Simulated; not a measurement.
# The vacancy V_N in AlN (F-43m) at charge 0, part 2 of 2

Wanted: the geometry of V_N at charge 0 in AlN (F-43m), and the states that it brings. We take a cell of 54 host atoms with 1 N taken out.

Plane-wave PAW DFT, r2SCAN and PBEsol; relaxation and single points of a defect supercell.

So far: Set-up; Geometry, r2SCAN.

## 3. Single point on the relaxed structure

Level of this step: plane-wave PAW DFT, r2SCAN; single point of a neutral defect supercell on the structure relaxed with r2SCAN; PAW set soft_1.

Defect states can disperse in a cell of this size, so the energy is taken again at a 2×2×2 shifted mesh, on the relaxed structure. This run also reports how far each state near the gap is spread, and the spin density at the nuclei.

The sampling is now a 2×2×2 shifted mesh.

File q0_M1.point/input.yaml:

```yaml
crystal:
  checkpoint: "../q0_M1.relax.run"
  host: checkpoint
basis:
  ecutwfc: 500
  xc_grid: 2
hamiltonian:
  xc: r2scan
  pseudopotentials: { kind: paw, paw: { folder: soft_1 } }
kpoints:
  mp_grid: { grid: [2, 2, 2], shift: [0.5, 0.5, 0.5] }
magnetization:
  spin_polarized: true
  initial_magnetization: 1
  spin_locking: { lock_magnetization: hard }
scf:
  occupations: { method: fermi_dirac, width: 0.01 }
  max_iter: 80
output:
  forces: true
  eigenvalues: true
  charged_corrections:
    epsilon: 4.64
    static_epsilon: 8.51
    defect_position: [0.416667, 0.416667, 0.416667]
  eigenstates: { localisation: true }
  populations: true
  efg: {}
checkpoint:
  read: "../q0_M1.relax.run"
  write: "../q0_M1.point.run"
  compress: false
  write_wavefunctions: false
  write_every: 100000
```

Command:

```sh
$ dft run input.yaml --threads 4 --pin off --max-ram 7536MiB --backend cpu --events-out ev --progress --plain --runs-dir out
```

Numbers of over 12 decimals in the logs are rounded to 6 here.

The program printed:

```text
[...]
crystal.checkpoint: the structure is that of <dir>, a `relax` run, at its step 7: its result, under r2scan at a charge of 0 e; 53 atoms read, 0 with a starting moment; crystal.structure_sha256 for this input is
[...]
Crystal: 53 atoms, lattice volume = 563.102 Å³
Basis set: ecut = 500 eV, 14331 PW (Γ), exchange–correlation on 144×144×144 points (8 copies of the dense FFT grid, shifted against one another)
Bands: 159, of which v1, the nominal top of the filled ones, is band 106 counted from 1 (105 counted from 0)
Symmetry: 1 space group operations
[...]
k-points: 4 of 8 (time reversal used)
[...]
Stability of the state it starts from, as read at its close in the collinear treatment: not read, because the mixer in use, unlike msr1, does not test its closes by its own steps (another_mixer); its run was given moments
Starting moments: Σ|m| = 1 μB on 53 of 53 sites; this step starts from the density that it was given
[...]
SCF iter  11: F=-24676.693885 eV  HF=-24676.693885 eV  |F-HF|=2.66e-9  |Δ(HF+E_count)|=   9.84e-9  Δρ=8.37e-7 (↑8.18e-7 ↓8.37e-7)  dr2=1.39e-8  dr2_τ=8.88e-11  dr2_m=1.68e-10  M=1.000 μB ∫|m|=1.177 μB  ethr=1.76e-11  ⟨swp⟩=3.1  Hψ=2920  notcnv=0
SCF 1 converged in 11 iterations: F = -24676.693885 eV  dr2 = 1.39e-8
[...]
this state was not tested for a lower state beside it, because the mixer in use, unlike msr1, does not test its closes by its own steps (another_mixer; see scf.mixing.algorithm and scf.lower_state_search)
SCF converged after 11 iterations
Magnetization: 1.0000 μB (106.0000 up, 105.0000 down)
Absolute magnetization: 1.1842 μB (∫|ρ↑−ρ↓|, with the PAW one-centre terms)
[...]
Per-site moments (μB) at R_I (Å): [(0.000293436, 0.778750), (0.000316934, 0.778659), (0.00268871, 0.778000), [... 50 left out ...]
Free energy (F): -24676.693885 eV
[...]
Internal energy: -24676.693885 eV  (E = F + TS)
E sigma→0 (E₀):  -24676.693885 eV
Fermi energy:    10.383413 (↑ 10.383413, ↓ 9.022484) eV
[...]
--- Forces (eV/Å), atoms counted from 1 ---
  atom   1  Al     0.03962390     0.05196232     0.04561614
  atom   2  N     -0.03971599    -0.02411608    -0.02063295
  [... 7 atoms left out ...]
  atom  10  N     -0.05224507    -0.00178378     0.00124051
  [... 1 atom left out ...]
  atom  12  N      0.07635474     0.03520544    -0.03498446
  [... 3 atoms left out ...]
  atom  16  N      0.07039513    -0.03833142     0.03488195
  [... 7 atoms left out ...]
  atom  24  N      0.03699158    -0.04187715    -0.03420906
  [... 2 atoms left out ...]
  atom  27  Al     0.11008657     0.10330624     0.10013863
  atom  28  Al     0.00117499    -0.14041582    -0.06694933
  [... 2 atoms left out ...]
  atom  31  N      0.04110873    -0.03146560    -0.05197717
  atom  32  Al    -0.00075945    -0.07111250    -0.13178387
  [... 11 atoms left out ...]
  atom  44  Al    -0.12848787    -0.01480041    -0.01635385
  atom  45  N      0.02356834    -0.06527485    -0.06797204
  [... 8 atoms left out ...]
  max |Σ_I F_I| component: 4.50e-3 eV/Å
--- PAW observables at the nuclei: V_zz in 10²¹ V/m², potentials from the cell's mean, atoms counted from 1 ---
  [... 18 lines on atoms farther from the defect left out ...]
  atom  10  N  V_zz =    +1.267813   η = 0.0664   by run symmetry: allowed
            electrostatic potential = -516.222632 V   contact ρ = 1411.256841 e/Å³   contact ρ_s (e/Å³): all electrons -0.030390, valence -0.032185
  [... 2 lines on atoms farther from the defect left out ...]
  atom  12  N  V_zz =    +0.378411   η = 0.5692   by run symmetry: allowed
[...]
atom  16  N  V_zz =    +0.380846   η = 0.5659   by run symmetry: allowed
[...]
atom  24  N  V_zz =    +1.247487   η = 0.1444   by run symmetry: allowed
[...]
atom  27  Al V_zz =    +2.868138   η = 0.3785   by run symmetry: allowed
[...]
atom  28  Al V_zz =    +2.701218   η = 0.3420   by run symmetry: allowed
[...]
atom  31  N  V_zz =    +1.248872   η = 0.1468   by run symmetry: allowed
[...]
atom  32  Al V_zz =    +2.686349   η = 0.3481   by run symmetry: allowed
[...]
atom  44  Al V_zz =    +2.561584   η = 0.3405   by run symmetry: allowed
[...]
atom  45  N  V_zz =    +1.277017   η = 0.0115   by run symmetry: allowed
[...]
--- Band table (eV; the first three rows and the last of 8) ---
[...]
[... further k-points left out ...]
--- Löwdin populations: 53 sites ---
  site symbol       q [e]    m [muB]
     0     Al      1.8874     0.0014
     1      N      6.0478     0.0008
  [... 7 atoms left out ...]
     9      N      6.0257    -0.0026
  [... 1 atom left out ...]
    11      N      6.0423     0.0258
  [... 3 atoms left out ...]
    15      N      6.0423     0.0258
  [... 7 atoms left out ...]
    23      N      6.0242    -0.0030
  [... 2 atoms left out ...]
    26     Al      2.1489     0.1622
    27     Al      2.1559     0.1445
  [... 2 atoms left out ...]
    30      N      6.0242    -0.0031
    31     Al      2.1565     0.1445
  [... 11 atoms left out ...]
    43     Al      2.1635     0.1324
    44      N      6.0256    -0.0022
  [... 8 atoms left out ...]
  spilling = 0.008191 (of n_electrons = 211.000000)
```

Elapsed: 2.1 min, on 4 threads of Intel Xeon Platinum 8259CL at 2.50GHz (Skylake/Cascade Lake), shared host; peak memory 2.9 GiB; 7.6 min of CPU time.

Under r2SCAN at a 2×2×2 shifted mesh the largest force component on this structure is 0.14 eV/Å, so it isn't at rest in these settings.

States next to the filling edge at the first k-point, on the run's own zero (eigenstates.tsv). The participation number counts the atoms that a state is spread over, of 53; bands count from 0.

```csv
spin,band,energy (eV),occupation,participation,largest share on,share
down,99,6.205,1.00,30.2,N24,0.05
down,100,6.261,1.00,29.9,N53,0.06
down,101,6.268,1.00,29.4,N53,0.07
down,102,6.471,1.00,29.6,N35,0.06
down,103,6.474,1.00,28.3,N51,0.06
down,104,6.903,1.00,11.7,Al44,0.14
down,105,11.056,0.00,16.3,Al27,0.17
down,106,11.518,0.00,14.8,Al28,0.14
down,107,11.636,0.00,26.4,Al44,0.10
down,108,11.731,0.00,41.7,Al44,0.07
down,109,11.774,0.00,46.2,Al28,0.04
up,100,6.244,1.00,30.5,N53,0.06
up,101,6.257,1.00,29.4,N53,0.07
up,102,6.461,1.00,29.3,N35,0.06
up,103,6.463,1.00,27.8,N51,0.06
up,104,6.643,1.00,14.2,Al44,0.12
up,105,10.069,1.00,12.5,Al27,0.15
up,106,11.287,0.00,17.0,Al44,0.15
up,107,11.459,0.00,37.2,Al27,0.07
up,108,11.568,0.00,16.6,Al28,0.13
up,109,11.767,0.00,44.3,Al28,0.05
up,110,11.787,0.00,47.8,Al27,0.03
```

Under r2SCAN at the first k-point of a 2×2×2 shifted mesh, the highest filled state is spin up, spread over 12 of 53 atoms, and the lowest empty one, 0.99 eV above it, is spin down, spread over 16 of 53 atoms.

Löwdin populations of the atoms near the centre, and their excess over far atoms of the same element, which can also hold differences between inequivalent host sites (the log counts sites from 0):

```csv
atom,distance from the centre (Å),electrons,excess
Al44,1.86,2.163,0.272
Al28,1.89,2.156,0.265
Al32,1.89,2.156,0.265
Al27,1.91,2.149,0.258
N24,3.05,6.024,-0.023
N10,3.05,6.026,-0.022
N31,3.05,6.024,-0.023
N45,3.06,6.026,-0.022
```

The atoms' spheres hold 0.29 of the 1 μB, none over 0.03 μB.

Isotropic hyperfine couplings from the contact spin densities (Fermi contact term with core polarisation, no dipolar part), the largest:

```
atom  isotope  distance from the centre (Å)  contact spin density (e/Å³)  A (MHz)
Al27     27Al                          1.91                         1.00    173.1
Al32     27Al                          1.89                        0.863    149.0
Al28     27Al                          1.89                        0.862    148.9
Al44     27Al                          1.86                        0.714    123.3
 Al7     27Al                          4.76                        0.124     21.4
 Al3     27Al                          4.76                        0.124     21.4
Al25     27Al                          4.76                        0.114     19.7
Al21     27Al                          4.76                        0.114     19.7
 N26      14N                          3.13                        0.344     16.4
 N22      14N                          3.12                        0.343     16.4
```

## 4. Single point on the relaxed structure, PBEsol

PBEsol on the same structure is run to see how far the result rests on the functional, though not on the errors that semilocal functionals share. This run also reports how far each state near the gap is spread, and the spin density at the nuclei.

q0_M1.pbesol/input.yaml, as its differences from q0_M1.point/input.yaml of step 3:

```diff
@@ -4,7 +4,7 @@
 basis:
-  ecutwfc: 500
+  ecutwfc: 420
   xc_grid: 2
 hamiltonian:
-  xc: r2scan
-  pseudopotentials: { kind: paw, paw: { folder: soft_1 } }
+  xc: pbesol
+  pseudopotentials: { kind: paw, paw: { folder: soft_1 }, xc_functional: pbe }
 kpoints:
@@ -29,4 +29,3 @@
 checkpoint:
-  read: "../q0_M1.relax.run"
-  write: "../q0_M1.point.run"
+  write: "../q0_M1.pbesol.run"
   compress: false
```

The program printed:

```text
[...]
Crystal: 53 atoms, lattice volume = 563.102 Å³
Basis set: ecut = 420 eV, 10969 PW (Γ), exchange–correlation on 128×128×128 points (8 copies of the dense FFT grid, shifted against one another)
Bands: 159, of which v1, the nominal top of the filled ones, is band 106 counted from 1 (105 counted from 0)
Symmetry: 1 space group operations
[...]
k-points: 4 of 8 (time reversal used)
[...]
Starting moments: Σ|m| = 1 μB on 53 of 53 sites
[...]
SCF iter   1: F=—  HF=-24110.031933 eV  |F-HF|=—  |Δ(HF+E_count)|=         —  Δρ=6.40e-2 (↑6.33e-2 ↓6.40e-2)  dr2=1.13e2  dr2_m=5.23e-2  M=1.000 μB ∫|m|=1.002 μB  β_m=0.30  ethr=3.10e-3  ⟨swp⟩=6.0  Hψ=5337  notcnv=0  defer=184
[...]
atom  45  N  V_zz =    +1.227159   η = 0.0129   by run symmetry: allowed
[...]
--- Band table (eV; the first three rows and the last of 8) ---
[...]
[... further k-points left out ...]
--- Löwdin populations: 53 sites ---
  site symbol       q [e]    m [muB]
     0     Al      1.9633     0.0046
     1      N      5.9780     0.0009
  [... 7 atoms left out ...]
     9      N      5.9554     0.0005
  [... 1 atom left out ...]
    11      N      5.9721     0.0196
  [... 3 atoms left out ...]
    15      N      5.9721     0.0196
  [... 7 atoms left out ...]
    23      N      5.9539     0.0005
  [... 2 atoms left out ...]
    26     Al      2.1988     0.1428
    27     Al      2.2069     0.1306
  [... 2 atoms left out ...]
    30      N      5.9539     0.0005
    31     Al      2.2074     0.1306
  [... 11 atoms left out ...]
    43     Al      2.2143     0.1218
    44      N      5.9552     0.0012
  [... 8 atoms left out ...]
  spilling = 0.007585 (of n_electrons = 211.000000)
[key lines of the parts left out:]
SCF converged after 11 iterations
Magnetization: 1.0000 μB (106.0000 up, 105.0000 down)
Free energy (F): -24075.548264 eV
Fermi energy:    10.145001 (↑ 10.145073, ↓ 8.770456) eV
```

It took 61 s on 4 threads; peak memory 2.1 GiB; 3.7 min of CPU time.

Under PBEsol at a 2×2×2 shifted mesh the largest force component on this structure is 0.28 eV/Å, so it isn't at rest in these settings.

Under PBEsol at the first k-point of a 2×2×2 shifted mesh, the highest filled state is spin up, spread over 14 of 53 atoms, and the lowest empty one, 0.47 eV above it, is spin down, spread over 18 of 53 atoms.

The atoms' spheres hold 0.25 of the 1 μB, none over 0.03 μB.

Contact couplings A = (2/3) μ0 ge μB gN μN ρs / (2S h), for each element's most abundant magnetic isotope:

```csv
atom,isotope,distance from the centre (Å),contact spin density (e/Å³),A (MHz)
Al27,27Al,1.91,0.812,140.2
Al32,27Al,1.89,0.739,127.7
Al28,27Al,1.89,0.738,127.5
Al44,27Al,1.86,0.647,111.7
Al7,27Al,4.76,0.129,22.2
```

From the caveats of place-levels on the r2SCAN run of this state at a 2×2×2 shifted mesh, each cut to its opening words:

- charge 0 (1 μB): flagged: stability check not made

## 5. Outcome

| Property | Result |
| --- | --- |
| charge | 0 |
| total moment | 1.00 μB, locked in the input |
| energy gained in the first finished relaxation of this state as set up | 1.62 eV, from the randomly displaced start |
| largest displacement from the ideal sites (r2SCAN) | 0.10 Å |
| atoms nearest to the centre (r2SCAN) | Al 1.86, Al 1.89, Al 1.89, Al 1.91, N 3.05, N 3.05, N 3.05, N 3.06, N 3.10, N 3.10, N 3.10 Å |
| highest filled state at the first k-point (r2SCAN, 2×2×2 shifted mesh) | spin up, spread over 12 of 53 atoms |
| lowest empty state at the first k-point (r2SCAN, 2×2×2 shifted mesh) | 0.99 eV above it, spin down, spread over 16 of 53 atoms |
| largest contact hyperfine coupling (r2SCAN, 2×2×2 shifted mesh) | 173 MHz (27Al, Al27) |
| highest filled state at the first k-point (PBEsol, 2×2×2 shifted mesh) | spin up, spread over 14 of 53 atoms |
| lowest empty state at the first k-point (PBEsol, 2×2×2 shifted mesh) | 0.47 eV above it, spin down, spread over 18 of 53 atoms |

**Reading.** At charge 0 the cell relaxes by 1.62 eV from its start (a figure that depends in part on that start) in its first finished relaxation; after the last one (r2SCAN) atoms stand up to 0.10 Å from the ideal sites; at the first k-point (r2SCAN, 2×2×2 shifted mesh) the highest filled state is spread over 12 of 53 atoms and the lowest empty one lies 0.99 eV above it. place-levels (r2SCAN) holds charge 0 at 1 μB, and puts (+1/0) at 3.59 eV and (0/−1) at 4.34 eV above the valence top, with a gap of 3.92 eV. The energy fell by 1.616 eV from the randomly displaced start; against the sites as typed, Al27 ends farthest off, by 0.10 Å, once the mean shift is taken out. Under r2SCAN at a 2×2×2 shifted mesh the largest force component on this structure is 0.14 eV/Å, so it isn't at rest in these settings. What this leaves open (r2SCAN results): r2SCAN makes the gap too small and tends to spread out bound carriers; force components of up to 0.14 eV/Å remain in a run at the final settings.

[Logs are printed without paths, hosts, clocks, repeated set-up lines and the standing remarks that a program may print on its own settings, such as how far it seeks lower states.]

[Hosts, paths, dates, database ids (printed as entryN), source tags and the programs' standing remarks are cut or masked in the printed files.]

[A defect's name tells the site on which it was built; relaxed atoms can leave that site.]

[For some hosts the program warned that the k-mesh of the response run may be too coarse for force constants and the static dielectric constant; such warnings are not shown here.]
